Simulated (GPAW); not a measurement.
**ZnO (zincite): second-harmonic generation and kin**

How strongly does ZnO (zincite) double the frequency of light?

Calculated with GPAW 26.7.0; DFT, PBE, plane-wave PAW (GPAW data sets), scalar-relativistic, independent-particle second-harmonic generation.

Most raw output is cut from this account.

**1. The structure**

The structure is hexagonal, space group P6_3mc (No. 186). The conventional cell has a = 3.249 Å, b = 3.249 Å, c = 5.206 Å, α = 90.00°, β = 90.00°, γ = 120.00°. Nearest to Zn lie 4 O at 1.97 to 1.98 Å. Nearest to O lie 4 Zn at 1.97 to 1.98 Å. Farther neighbours and most contacts between anions are not listed.

**2. Ground state**

The self-consistent density comes first; it also tells whether there is a gap, which decides the occupations and the need for a Drude term.

This step: DFT, PBE, plane-wave PAW (GPAW data sets), scalar-relativistic, ground state (GPAW 26.7.0).

File gs.py:

```python
from ase import Atoms
from ase.dft.bandgap import bandgap
from gpaw import GPAW, PW, FermiDirac

atoms = Atoms(['Zn', 'Zn', 'O', 'O'],
              cell=[[3.24930800, 0.00000000, 0.00000000],
                    [-1.62465400, 2.81398327, 0.00000000],
                    [0.00000000, 0.00000000, 5.20570900]],
              scaled_positions=[[0.66666667, 0.33333333, 0.00000000],
                                [0.33333333, 0.66666667, 0.50000000],
                                [0.33333333, 0.66666667, 0.87901000],
                                [0.66666667, 0.33333333, 0.37901000]],
              pbc=[True, True, True])
atoms.calc = GPAW(mode=PW(400), xc='PBE', kpts={'size': (8, 8, 5), 'gamma': True},
                  occupations=FermiDirac(0.05), maxiter=150, txt='gs.txt')
print('energy (eV)', atoms.get_potential_energy())
print('Fermi level (eV)', atoms.calc.get_fermi_level())
print('valence electrons', atoms.calc.get_number_of_electrons())
print('gap (eV)', bandgap(atoms.calc, output=None)[0])
print('direct gap (eV)', bandgap(atoms.calc, direct=True, output=None)[0])
atoms.calc.write('gs.gpw')
```

Started as:

```sh
> OMP_NUM_THREADS=1 python gs.py
```

Run time: 30 s. Hardware: 1 thread of Arm Neoverse V2, shared host; peak memory 0.18 GiB.

Numbers from this step:

* energy: -14.72 eV
* Fermi energy: 4.339 eV
* gap on the k-mesh: 0.6380 eV
* direct gap on the mesh: 0.6380 eV
* electrons: 36

There is a gap, 0.64 eV on this mesh (points off the mesh can give less).

**3. Momentum matrix elements**

Second-order sums need momentum matrix elements between all pairs of bands on a mesh that isn't folded by the point group.

This step: DFT, PBE, plane-wave PAW (GPAW data sets), scalar-relativistic, bands at fixed density, momentum matrix elements (GPAW 26.7.0).

File nlo.py:

```python
from ase.dft.bandgap import bandgap
from gpaw import GPAW, FermiDirac
from gpaw.nlopt.matrixel import make_nlodata

calc = GPAW('gs.gpw').fixed_density(kpts={'size': (12, 12, 6), 'gamma': True}, nbands=40, convergence={'bands': 34},
                                    occupations=FermiDirac(0.001), symmetry={'point_group': False, 'time_reversal': True}, txt='nlo.txt')
print('gap (eV)', bandgap(calc, output=None)[0])
print('direct gap (eV)', bandgap(calc, direct=True, output=None)[0])
calc.write('nlo.gpw', mode='all')
make_nlodata('nlo.gpw', ni=6, nf=34).write('mml.npz')
```

Started as:

```sh
> OMP_NUM_THREADS=1 python nlo.py
```

Wall time 8.1 min (1 thread); peak memory 0.56 GiB.

**4. Second-harmonic generation**

χ(2) couples two photons to one and vanishes in a crystal with a centre of inversion.

This step: DFT, PBE, plane-wave PAW (GPAW data sets), scalar-relativistic, independent-particle second-harmonic generation (GPAW 26.7.0).

File shg.py:

```python
import numpy as np
from gpaw.mpi import world
from gpaw.nlopt.basic import NLOData
from gpaw.nlopt.shg import get_shg

nlodata = NLOData.load('mml.npz', comm=world)
w = np.linspace(0.05, 6, 121)
for pol in ['xxz', 'zxx', 'zzz']:
    x = get_shg(nlodata, freqs=w, eta=0.1, pol=pol, eshift=1.0, gauge='lg', out_name=f'shg_{pol}.npy')
    np.savetxt(f'shg_{pol}.txt', np.c_[w, x[1].real * 1e12, x[1].imag * 1e12], fmt='%.5g', header='eV, Re and Im chi(2) in pm/V')
```

Started as:

```sh
> OMP_NUM_THREADS=1 python shg.py
```

It took 2.1 min on 1 thread; peak memory 0.11 GiB.

Read-outs, printed or worked out from the files:

* largest chi(2) component at low energy: 51.09 pm/V
* largest chi(2) at a resonance: 209.7 pm/V

Table of |χ(2)(−2ω;ω,ω)| by pump photon energy:

```csv
pump photon energy (eV),xxz (pm/V),zxx (pm/V),zzz (pm/V)
0.2,15.2,54.0,3.04
0.4,19.1,65.9,3.25
0.6,30.9,102,3.61
0.8,68.6,209,5.07
1.0,35.1,94.8,8.26
1.2,14.8,52.2,8.67
1.4,11.0,30.7,13.3
1.6,10.1,15.3,25.5
1.8,11.5,24.6,25.9
2.0,5.21,15.0,9.31
2.2,5.47,12.1,18.0
2.4,5.59,4.43,18.2
2.6,5.63,5.20,13.7
2.8,4.87,4.47,22.2
3.0,4.69,1.70,24.3
3.2,5.61,0.744,16.6
3.4,6.02,7.37,19.8
3.6,4.03,4.84,20.0
3.8,7.70,4.77,19.3
4.0,6.74,11.9,21.2
4.2,7.77,7.30,28.2
4.4,7.30,8.66,25.4
4.6,11.1,8.87,31.5
4.8,13.0,13.4,32.8
5.0,12.0,5.25,39.3
5.2,5.83,14.8,37.4
5.4,17.9,15.7,40.5
5.6,10.3,4.84,34.5
5.8,11.8,6.43,22.0
6.0,21.5,15.0,9.56
```

**5. Scissors in SHG of 2 eV**

A scissors shift moves all empty bands up rigidly, as a cheap stand-in for the quasiparticle correction.

File shg.py:

```python
import numpy as np
from gpaw.mpi import world
from gpaw.nlopt.basic import NLOData
from gpaw.nlopt.shg import get_shg

nlodata = NLOData.load('mml.npz', comm=world)
w = np.linspace(0.05, 6, 121)
for pol in ['xxz', 'zxx']:
    x = get_shg(nlodata, freqs=w, eta=0.15, pol=pol, eshift=2.0, gauge='lg', out_name=f'shg_{pol}.npy')
    np.savetxt(f'shg_{pol}.txt', np.c_[w, x[1].real * 1e12, x[1].imag * 1e12], fmt='%.5g', header='eV, Re and Im chi(2) in pm/V')
```

Started as:

```sh
> OMP_NUM_THREADS=1 python shg.py
```

It took 85 s on 1 thread; peak memory 0.11 GiB.

Read-outs, printed or worked out from the files:

- largest chi(2) component at low energy: 18.72 pm/V
- largest chi(2) at a resonance: 80.06 pm/V

Table of |χ(2)(−2ω;ω,ω)| by pump photon energy:

```csv
pump photon energy (eV),xxz (pm/V),zxx (pm/V)
0.2,3.71,19.1
0.4,4.09,20.4
0.6,4.87,23.2
0.8,6.40,28.4
1.0,9.81,39.5
1.2,18.7,66.3
1.4,22.8,68.7
1.6,13.2,35.2
1.8,9.36,22.1
2.0,5.69,4.51
2.2,3.59,11.4
2.4,2.12,11.1
2.6,6.10,5.73
2.8,5.99,4.94
3.0,4.79,4.27
3.2,4.22,4.06
3.4,4.49,0.446
3.6,5.19,0.158
3.8,5.64,1.51
4.0,3.90,2.96
4.2,4.96,2.05
4.4,5.43,6.69
4.6,4.82,8.62
4.8,6.55,7.06
5.0,8.05,4.66
5.2,10.4,9.36
5.4,10.8,10.8
5.6,6.52,7.62
5.8,9.69,10.4
6.0,8.52,6.54
```

The low-energy χ(2) zxx goes from 51.1 to 18.7 pm/V, at about the same cost with the bands' step included (this step alone took 85 s, against 2.1 min).

**6. Outcome**

```yaml
largest_chi_2_component_at_low_energy_second_harmonic_generation_zxx_scissors_1_ev: 51.1 pm/V
largest_chi_2_component_at_low_energy_scissors_in_shg_of_2_ev_zxx: 18.7 pm/V
```

In words: χ(2) at low energy, read on the largest component that both runs hold, moves in “scissors in SHG of 2 eV” (-63 %). The largest component at low energy is 51.1 pm/V with a scissors shift of 1 eV; the highest resonance of the components run reaches 210 pm/V on the program's fine grid, a height that hangs on mesh and broadening. Heights and fine structure depend on the k-mesh and the broadening typed. These are independent-particle sums without local fields or excitons; the scissors shift is typed, and χ(2) falls as the gap grows. Far below the gap xxz and zxx should agree (Kleinman symmetry); they don't here, so these values are doubtful. Second-order sums converge slowly in k, and this mesh is coarse, so single components can be off by a large factor. Besides steps told in other documents, this task had 1 run with a known fault of program or setting; those not told in a step above aren't shown.

[Machine, clock and banner lines and Python warnings are left out of the logs.]

[Logs are printed without paths, hosts, clocks, repeated set-up lines and the standing remarks that a program may print on its own settings, such as how far it seeks lower states.]

[Hosts, paths, dates, database ids (printed as entryN), source tags and the programs' standing remarks are cut or masked in the printed files.]
